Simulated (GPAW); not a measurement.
**Optical spectrum of AlP, level by level**

Aim: to see which settings the spectrum of AlP depends on, and what each costs. The cell comes from an older database entry, whose edges can differ from later determinations, mostly by under a per cent.

Method: DFT, PBE, plane-wave PAW (GPAW data sets), scalar-relativistic, RPA, optical limit, in GPAW 26.7.0.

Report form: the programs' logs are mostly left out.

The database entry behind the starting cell differs from later determinations by our own check (0.1 to 0.3 % short, probably kX units), so it need not match the best structure at ambient conditions.

### 1. The structure

It takes space group F-43m (No. 216, cubic). The conventional cell has a = 5.451 Å, b = 5.451 Å, c = 5.451 Å, α = 90.00°, β = 90.00°, γ = 90.00°. Nearest to P lie 4 Al at 2.36 Å. Nearest to Al lie 4 P at 2.36 Å. Farther neighbours are not listed.

Structure file:

```
P Al
1.0
     0.00000    2.72550    2.72550
     2.72550    0.00000    2.72550
     2.72550    2.72550    0.00000
P Al
1 1
Direct
  0.75000 0.75000 0.75000
  0.00000 0.00000 0.00000
```

### 2. Bands for the response

At the fixed density, many empty bands are solved on the mesh of the response, since the spectrum sums over them.

This step: DFT, PBE, plane-wave PAW (GPAW data sets), scalar-relativistic, bands at fixed density (GPAW 26.7.0).

Contents of nscf.py:

```python
from ase.dft.bandgap import bandgap
from gpaw import GPAW, FermiDirac

calc = GPAW('gs.gpw').fixed_density(kpts={'size': (16, 16, 16), 'gamma': True}, nbands=22, convergence={'bands': 16},
                                    occupations=FermiDirac(0.001), txt='nscf.txt')
print('gap (eV)', bandgap(calc, output=None)[0])
print('direct gap (eV)', bandgap(calc, direct=True, output=None)[0])
calc.write('full.gpw', mode='all')
```

Launch:

```
$ OMP_NUM_THREADS=1 python nscf.py
```

Elapsed: 28 s, on 1 thread of Arm Neoverse V2, shared host; peak memory 0.2 GiB.

This step gave:

- gap on the k-mesh: 1.567 eV
- direct gap on the mesh: 3.343 eV

### 3. Dielectric function, RPA

Local fields let the induced charge screen the field inside the cell, which as a rule lowers ε, most along directions where the density is uneven.

This step: DFT, PBE, plane-wave PAW (GPAW data sets), scalar-relativistic, RPA, optical limit (GPAW 26.7.0).

Contents of df.py:

```python
from gpaw.response.df import DielectricFunction

df = DielectricFunction('full.gpw', frequencies={'type': 'nonlinear', 'domega0': 0.03, 'omega2': 8},
                        ecut=50,
                        eta=0.15,
                        nbands=16,
                        txt='df.txt')
for direction in ['x']:
    df.get_dielectric_function(xc='RPA', direction=direction, filename=f'df_{direction}.csv')
```

Launch:

```
$ OMP_NUM_THREADS=1 python df.py
```

Elapsed: 4.7 s, on 1 thread; peak memory 0.21 GiB.

Numbers from this step:

| Property | Result |
| --- | --- |
| electronic dielectric constant ε∞, mean over x, y and z (by symmetry where fewer were run) | 7.567 |
| main peak of Im epsilon, first axis | 4.484 eV |

Values under the direct gap are tails of Lorentzian lines. Table of Im ε, E ∥ x by photon energy; read off at these points:

| photon energy (eV) | Im ε, E ∥ x |
| --- | --- |
| 0.0 | 0 |
| 0.5 | 0.0408 |
| 1.0 | 0.0878 |
| 1.5 | 0.150 |
| 2.0 | 0.246 |
| 2.5 | 0.421 |
| 3.0 | 0.852 |
| 3.5 | 3.14 |
| 4.0 | 12.4 |
| 4.5 | 22.3 |
| 5.0 | 15.4 |
| 5.5 | 11.5 |
| 6.0 | 9.42 |
| 6.5 | 6.12 |
| 7.0 | 5.03 |
| 7.5 | 4.09 |
| 8.0 | 3.34 |
| 8.5 | 2.67 |
| 9.0 | 2.35 |
| 9.5 | 2.05 |
| 10.0 | 1.64 |
| 10.5 | 1.40 |
| 11.0 | 1.25 |
| 11.5 | 0.982 |
| 12.0 | 0.759 |
| 12.5 | 0.668 |
| 13.0 | 0.675 |
| 13.5 | 0.462 |
| 14.0 | 0.408 |
| 14.5 | 0.411 |
| 15.0 | 0.348 |
| 15.5 | 0.337 |
| 16.0 | 0.325 |
| 16.5 | 0.337 |
| 17.0 | 0.328 |
| 17.5 | 0.283 |
| 18.0 | 0.268 |
| 18.5 | 0.272 |
| 19.0 | 0.212 |

The Im ε, E ∥ x has its highest peak at 4.47 eV. 

### 4. Tetrahedron sum

Another way to do the sum over the zone.

Edit df.py of step 3 so:

```diff
@@ -6,2 +6,3 @@
                         nbands=16,
+                        integrationmode='tetrahedron integration',
                         txt='df.txt')
```

Launch:

```
$ OMP_NUM_THREADS=1 python df.py
```

The job ended after 7.2 s (1 thread; peak memory 0.22 GiB).

Read-outs, printed or worked out from the files:

| Property | Result |
| --- | --- |
| electronic dielectric constant ε∞, mean over x, y and z (by symmetry where fewer were run) | 7.506 |
| main peak of Im epsilon, first axis | 4.590 eV |

The tetrahedron sum gives smoother curves; where it departs from the point sum, at least one of the two isn't converged on this mesh.

The runs together. Im ε against photon energy; read off at these points:

| photon energy (eV) | base run | tetrahedron sum |
| --- | --- | --- |
| 0.00 | 0 | 0 |
| 0.50 | 0.0408 | 0.0392 |
| 1.00 | 0.0878 | 0.0843 |
| 1.50 | 0.150 | 0.143 |
| 2.00 | 0.246 | 0.233 |
| 2.50 | 0.421 | 0.391 |
| 3.00 | 0.852 | 0.753 |
| 3.50 | 3.14 | 2.29 |
| 4.00 | 12.4 | 11.7 |
| 4.50 | 22.3 | 22.0 |
| 4.61 | 21.2 | 22.7 |
| 5.00 | 15.4 | 15.3 |
| 5.50 | 11.5 | 11.4 |
| 6.00 | 9.42 | 9.29 |
| 6.50 | 6.12 | 6.87 |
| 7.00 | 5.03 | 5.21 |
| 7.50 | 4.09 | 4.04 |
| 8.00 | 3.34 | 3.36 |
| 8.50 | 2.67 | 2.80 |
| 9.00 | 2.35 | 2.48 |
| 9.50 | 2.05 | 2.02 |
| 10.00 | 1.64 | 1.73 |
| 10.50 | 1.40 | 1.48 |
| 11.00 | 1.25 | 1.25 |
| 11.50 | 0.982 | 0.943 |
| 12.00 | 0.759 | 0.810 |
| 12.50 | 0.668 | 0.707 |
| 13.00 | 0.675 | 0.608 |
| 13.50 | 0.462 | 0.513 |
| 14.00 | 0.408 | 0.428 |
| 14.50 | 0.411 | 0.378 |
| 15.00 | 0.348 | 0.353 |
| 15.50 | 0.337 | 0.352 |
| 16.00 | 0.325 | 0.329 |
| 16.50 | 0.337 | 0.349 |
| 17.00 | 0.328 | 0.334 |
| 17.50 | 0.283 | 0.295 |
| 18.00 | 0.268 | 0.254 |
| 18.50 | 0.272 | 0.270 |
| 19.00 | 0.212 | 0.229 |

ε∞ goes from 7.57 to 7.51 and the main peak goes from 4.48 to 4.59 eV, at about the same cost with the bands' step included (this step alone took 7.2 s, against 4.7 s).

### 5. Local-field cutoff, 15 eV

Local fields come from the short-wavelength part of the response; the cutoff sets how many plane waves describe it.

Contents of df.py:

```python
from gpaw.response.df import DielectricFunction

df = DielectricFunction('full.gpw', frequencies={'type': 'nonlinear', 'domega0': 0.03, 'omega2': 8},
                        ecut=15,
                        eta=0.15,
                        nbands=16,
                        txt='df.txt')
for direction in ['x']:
    df.get_dielectric_function(xc='RPA', direction=direction, filename=f'df_{direction}.csv')
```

Launch:

```
$ OMP_NUM_THREADS=1 python df.py
```

Wall time 4.3 s (1 thread); peak memory 0.2 GiB.

Numbers from this step:

```
electronic dielectric constant ε∞, mean over x, y and z (by symmetry where fewer were run) : 8.632
main peak of Im epsilon, first axis                                                        : 4.456 eV
```

The local-field cutoff is low, so local fields may not be converged.

The runs together. The Im ε by photon energy; read off at these points:

| photon energy (eV) | base run | local-field cutoff, 15 eV |
| --- | --- | --- |
| 0.0 | 0 | 0 |
| 0.5 | 0.0408 | 0.0493 |
| 1.0 | 0.0878 | 0.106 |
| 1.5 | 0.150 | 0.182 |
| 2.0 | 0.246 | 0.298 |
| 2.5 | 0.421 | 0.512 |
| 3.0 | 0.852 | 1.03 |
| 3.5 | 3.14 | 3.72 |
| 4.0 | 12.4 | 15.3 |
| 4.5 | 22.3 | 28.3 |
| 5.0 | 15.4 | 17.3 |
| 5.5 | 11.5 | 15.0 |
| 6.0 | 9.42 | 11.1 |
| 6.5 | 6.12 | 6.65 |
| 7.0 | 5.03 | 5.29 |
| 7.5 | 4.09 | 4.21 |
| 8.0 | 3.34 | 3.50 |
| 8.5 | 2.67 | 2.47 |
| 9.0 | 2.35 | 2.19 |
| 9.5 | 2.05 | 1.73 |
| 10.0 | 1.64 | 1.34 |
| 10.5 | 1.40 | 1.02 |
| 11.0 | 1.25 | 0.861 |
| 11.5 | 0.982 | 0.650 |
| 12.0 | 0.759 | 0.547 |
| 12.5 | 0.668 | 0.504 |
| 13.0 | 0.675 | 0.425 |
| 13.5 | 0.462 | 0.311 |
| 14.0 | 0.408 | 0.316 |
| 14.5 | 0.411 | 0.298 |
| 15.0 | 0.348 | 0.272 |
| 15.5 | 0.337 | 0.243 |
| 16.0 | 0.325 | 0.222 |
| 16.5 | 0.337 | 0.207 |
| 17.0 | 0.328 | 0.160 |
| 17.5 | 0.283 | 0.138 |
| 18.0 | 0.268 | 0.133 |
| 18.5 | 0.272 | 0.111 |
| 19.0 | 0.212 | 0.0809 |

ε∞ goes from 7.57 to 8.63 and the main peak goes from 4.48 to 4.46 eV, at about the same cost with the bands' step included (this step alone took 4.3 s, against 4.7 s).

### 6. Broadening, 0.3 eV

Only the lines' width or shape changes, not the transitions.

Edit df.py of step 5 so:

```diff
@@ -3,4 +3,4 @@
 df = DielectricFunction('full.gpw', frequencies={'type': 'nonlinear', 'domega0': 0.03, 'omega2': 8},
-                        ecut=15,
-                        eta=0.15,
+                        ecut=50,
+                        eta=0.3,
                         nbands=16,
```

Launch:

```
$ OMP_NUM_THREADS=1 python df.py
```

The job ended after 4.6 s (1 thread; peak memory 0.21 GiB).

Read-outs, printed or worked out from the files:

```
electronic dielectric constant ε∞, mean over x, y and z (by symmetry where fewer were run) : 7.549
main peak of Im epsilon, first axis                                                        : 4.538 eV
```

The runs together. The Im ε by photon energy; read off at these points:

| photon energy (eV) | base run | broadening, 0.3 eV |
| --- | --- | --- |
| 0.0 | 0 | 0 |
| 0.5 | 0.0408 | 0.0810 |
| 1.0 | 0.0878 | 0.174 |
| 1.5 | 0.150 | 0.297 |
| 2.0 | 0.246 | 0.485 |
| 2.5 | 0.421 | 0.823 |
| 3.0 | 0.852 | 1.61 |
| 3.5 | 3.14 | 4.36 |
| 4.0 | 12.4 | 11.5 |
| 4.5 | 22.3 | 17.8 |
| 5.0 | 15.4 | 14.1 |
| 5.5 | 11.5 | 10.8 |
| 6.0 | 9.42 | 8.94 |
| 6.5 | 6.12 | 6.48 |
| 7.0 | 5.03 | 5.10 |
| 7.5 | 4.09 | 4.12 |
| 8.0 | 3.34 | 3.42 |
| 8.5 | 2.67 | 2.79 |
| 9.0 | 2.35 | 2.41 |
| 9.5 | 2.05 | 2.08 |
| 10.0 | 1.64 | 1.73 |
| 10.5 | 1.40 | 1.47 |
| 11.0 | 1.25 | 1.26 |
| 11.5 | 0.982 | 1.02 |
| 12.0 | 0.759 | 0.823 |
| 12.5 | 0.668 | 0.734 |
| 13.0 | 0.675 | 0.672 |
| 13.5 | 0.462 | 0.513 |
| 14.0 | 0.408 | 0.456 |
| 14.5 | 0.411 | 0.432 |
| 15.0 | 0.348 | 0.380 |
| 15.5 | 0.337 | 0.363 |
| 16.0 | 0.325 | 0.346 |
| 16.5 | 0.337 | 0.347 |
| 17.0 | 0.328 | 0.334 |
| 17.5 | 0.283 | 0.299 |
| 18.0 | 0.268 | 0.281 |
| 18.5 | 0.272 | 0.271 |
| 19.0 | 0.212 | 0.230 |

ε∞ goes from 7.57 to 7.55 and the main peak goes from 4.48 to 4.54 eV, at about the same cost with the bands' step included (this step alone took 4.6 s, against 4.7 s).

### 7. Bootstrap kernel with scissors of 1 eV

A long-range kernel whose strength is iterated with ε.

This step: DFT, PBE, plane-wave PAW (GPAW data sets), scalar-relativistic, linear-response TDDFT with the bootstrap kernel, optical limit (GPAW 26.7.0).

Contents of df.py:

```python
from gpaw.response.df import DielectricFunction

df = DielectricFunction('full.gpw', frequencies={'type': 'nonlinear', 'domega0': 0.03, 'omega2': 8},
                        ecut=50,
                        eta=0.15,
                        nbands=16,
                        eshift=1,
                        txt='df.txt')
for direction in ['x']:
    df.get_dielectric_function(xc='Bootstrap', direction=direction, filename=f'df_{direction}.csv')
```

Launch:

```
$ OMP_NUM_THREADS=1 python df.py
```

Elapsed: 4.6 s, on 1 thread; peak memory 0.21 GiB.

Read-outs, printed or worked out from the files:

| Quantity | Value |
| --- | --- |
| electronic dielectric constant ε∞, mean over x, y and z (by symmetry where fewer were run) | 7.306 |
| main peak of Im epsilon, first axis | 5.305 eV |

The runs together. Im ε against photon energy; read off at these points:

| photon energy (eV) | base run | bootstrap kernel with scissors of 1 eV |
| --- | --- | --- |
| 0.00 | 0 | 0 |
| 0.50 | 0.0408 | 0.0296 |
| 1.00 | 0.0878 | 0.0623 |
| 1.50 | 0.150 | 0.103 |
| 2.00 | 0.246 | 0.157 |
| 2.50 | 0.421 | 0.239 |
| 3.00 | 0.852 | 0.378 |
| 3.50 | 3.14 | 0.661 |
| 4.00 | 12.4 | 1.46 |
| 4.50 | 22.3 | 6.81 |
| 5.00 | 15.4 | 24.7 |
| 5.32 | 10.4 | 28.2 |
| 5.50 | 11.5 | 22.9 |
| 6.00 | 9.42 | 11.7 |
| 6.50 | 6.12 | 10.0 |
| 7.00 | 5.03 | 7.79 |
| 7.50 | 4.09 | 4.95 |
| 8.00 | 3.34 | 4.17 |
| 8.50 | 2.67 | 3.51 |
| 9.00 | 2.35 | 2.93 |
| 9.50 | 2.05 | 2.34 |
| 10.00 | 1.64 | 2.12 |
| 10.50 | 1.40 | 1.85 |
| 11.00 | 1.25 | 1.50 |
| 11.50 | 0.982 | 1.28 |
| 12.00 | 0.759 | 1.15 |
| 12.50 | 0.668 | 0.913 |
| 13.00 | 0.675 | 0.717 |
| 13.50 | 0.462 | 0.636 |
| 14.00 | 0.408 | 0.642 |
| 14.50 | 0.411 | 0.445 |
| 15.00 | 0.348 | 0.396 |
| 15.50 | 0.337 | 0.400 |
| 16.00 | 0.325 | 0.340 |
| 16.50 | 0.337 | 0.332 |
| 17.00 | 0.328 | 0.322 |
| 17.50 | 0.283 | 0.336 |
| 18.00 | 0.268 | 0.326 |
| 18.50 | 0.272 | 0.281 |
| 19.00 | 0.212 | 0.268 |

ε∞ goes from 7.57 to 7.31 and the main peak goes from 4.48 to 5.31 eV, at about the same cost with the bands' step included (this step alone took 4.6 s, against 4.7 s). Kernel and scissors change together here, so their effects are mixed.

### 8. Coarser mesh, 8×8×8

A change of the response mesh tests the sum over the zone.

This step: DFT, PBE, plane-wave PAW (GPAW data sets), scalar-relativistic, bands at fixed density (GPAW 26.7.0).

Edit nscf.py of step 2 so:

```diff
@@ -3,3 +3,3 @@
 
-calc = GPAW('gs.gpw').fixed_density(kpts={'size': (16, 16, 16), 'gamma': True}, nbands=22, convergence={'bands': 16},
+calc = GPAW('gs.gpw').fixed_density(kpts={'size': (8, 8, 8), 'gamma': True}, nbands=22, convergence={'bands': 16},
                                     occupations=FermiDirac(0.001), txt='nscf.txt')
```

Launch:

```
$ OMP_NUM_THREADS=1 python nscf.py
```

Wall time 6.4 s (1 thread); peak memory 0.14 GiB.

Against step 2 (now k-mesh 8×8×8), the gap on the k-mesh stays at 1.57 eV.

### 9. Dielectric function on the coarser mesh, 8×8×8

This step: DFT, PBE, plane-wave PAW (GPAW data sets), scalar-relativistic, RPA, optical limit (GPAW 26.7.0).

Contents of df.py:

```python
from gpaw.response.df import DielectricFunction

df = DielectricFunction('full.gpw', frequencies={'type': 'nonlinear', 'domega0': 0.03, 'omega2': 8},
                        ecut=50,
                        eta=0.15,
                        nbands=16,
                        txt='df.txt')
for direction in ['x']:
    df.get_dielectric_function(xc='RPA', direction=direction, filename=f'df_{direction}.csv')
```

Launch:

```
$ OMP_NUM_THREADS=1 python df.py
```

The job ended after 2.2 s (1 thread; peak memory 0.2 GiB).

This step gave:

| Quantity | Value |
| --- | --- |
| electronic dielectric constant ε∞, mean over x, y and z (by symmetry where fewer were run) | 7.767 |

The sum runs over mesh points 0.25 Å⁻¹ apart with no interpolation, so peaks are partly noise of the mesh and static values carry its error.

The Im ε has structure finer than the step of the table below, so its rows give means over 1 eV, whole bins alone (the curve runs from 0 to 19.1 eV). Peaks (eV: height): base run 4.5: 22.3; dielectric function on the coarser mesh, 8×8×8 4.5: 27.5, 5.7: 12.9.

The runs together. Table of Im ε by photon energy; means over each step:

| photon energy (eV) | base run | dielectric function on the coarser mesh, 8×8×8 |
| --- | --- | --- |
| 1 | 0.0903 | 0.0985 |
| 2 | 0.259 | 0.293 |
| 3 | 1.11 | 1.67 |
| 4 | 12.5 | 14.5 |
| 5 | 15.5 | 12.3 |
| 6 | 9.22 | 10.7 |
| 7 | 5.01 | 5.59 |
| 8 | 3.36 | 2.47 |
| 9 | 2.33 | 2.51 |
| 10 | 1.71 | 1.87 |
| 11 | 1.21 | 1.20 |
| 12 | 0.777 | 0.792 |
| 13 | 0.619 | 0.552 |
| 14 | 0.426 | 0.476 |
| 15 | 0.357 | 0.387 |
| 16 | 0.327 | 0.299 |
| 17 | 0.324 | 0.323 |
| 18 | 0.272 | 0.262 |

ε∞ goes from 7.57 to 7.77, in 26 % of the base run's time with the bands' step included (this step alone took 2.2 s, against 4.7 s).

### 10. The ladder

Times include the step that made the bands; memory is that of the last step alone.

Times are for 1 thread of Arm Neoverse V2, shared host. The series side by side:

| no. | run | electronic dielectric constant ε∞, mean over x, y and z (by symmetry where fewer were run) | time | memory (GiB) |
| --- | --- | --- | --- | --- |
| 1 | dielectric function, RPA | 7.567 | 33 s | 0.21 |
| 2 | tetrahedron sum | 7.506 | 35 s | 0.22 |
| 3 | local-field cutoff, 15 eV | 8.632 | 32 s | 0.2 |
| 4 | broadening, 0.3 eV | 7.549 | 33 s | 0.21 |
| 5 | bootstrap kernel with scissors of 1 eV | 7.306 | 32 s | 0.21 |
| 6 | dielectric function on the coarser mesh, 8×8×8 (k not converged) | 7.767 | 8.6 s | 0.2 |

### 11. Summary of results

```
electronic dielectric constant ε∞, mean over x, y and z (by symmetry where fewer were run) (RPA) : 7.57
main peak of Im epsilon, first axis                                                              : 4.48 eV
```

**Reading.** ε∞ moves most in “local-field cutoff, 15 eV” (+14 %), “bootstrap kernel with scissors of 1 eV” (-3 %) and “dielectric function on the coarser mesh, 8×8×8” (+3 %). It changes by under 1 % in “tetrahedron sum” and “broadening, 0.3 eV”. On the mesh the gap is 1.57 eV and the least direct gap 3.34 eV, so on this mesh the band edges lie at different points. Across the runs of step 10 the electronic dielectric constant ε∞, mean over x, y and z (by symmetry where fewer were run) runs from 7.31 (bootstrap kernel with scissors of 1 eV) to 8.63 (local-field cutoff, 15 eV), while the wall time spans a factor of 4.1. In the base spectrum excitons and phonon-assisted transitions are missing; PBE gaps are as a rule too small, which pulls the onset down and ε∞ up. Long-range and bootstrap kernels model the attraction of electron and hole only roughly. The sum runs over mesh points, so small or evenly spaced maxima can still be ripples of the mesh. The curves end at 19 eV, about where the summed bands run out. Besides steps told in other documents, this task had 1 run with a known fault of program or setting; those not told in a step above aren't shown.

[Machine, clock and banner lines and Python warnings are left out of the logs.]

[Logs are printed without paths, hosts, clocks, repeated set-up lines and the standing remarks that a program may print on its own settings, such as how far it seeks lower states.]

[Hosts, paths, dates, database ids (printed as entryN), source tags and the programs' standing remarks are cut or masked in the printed files.]
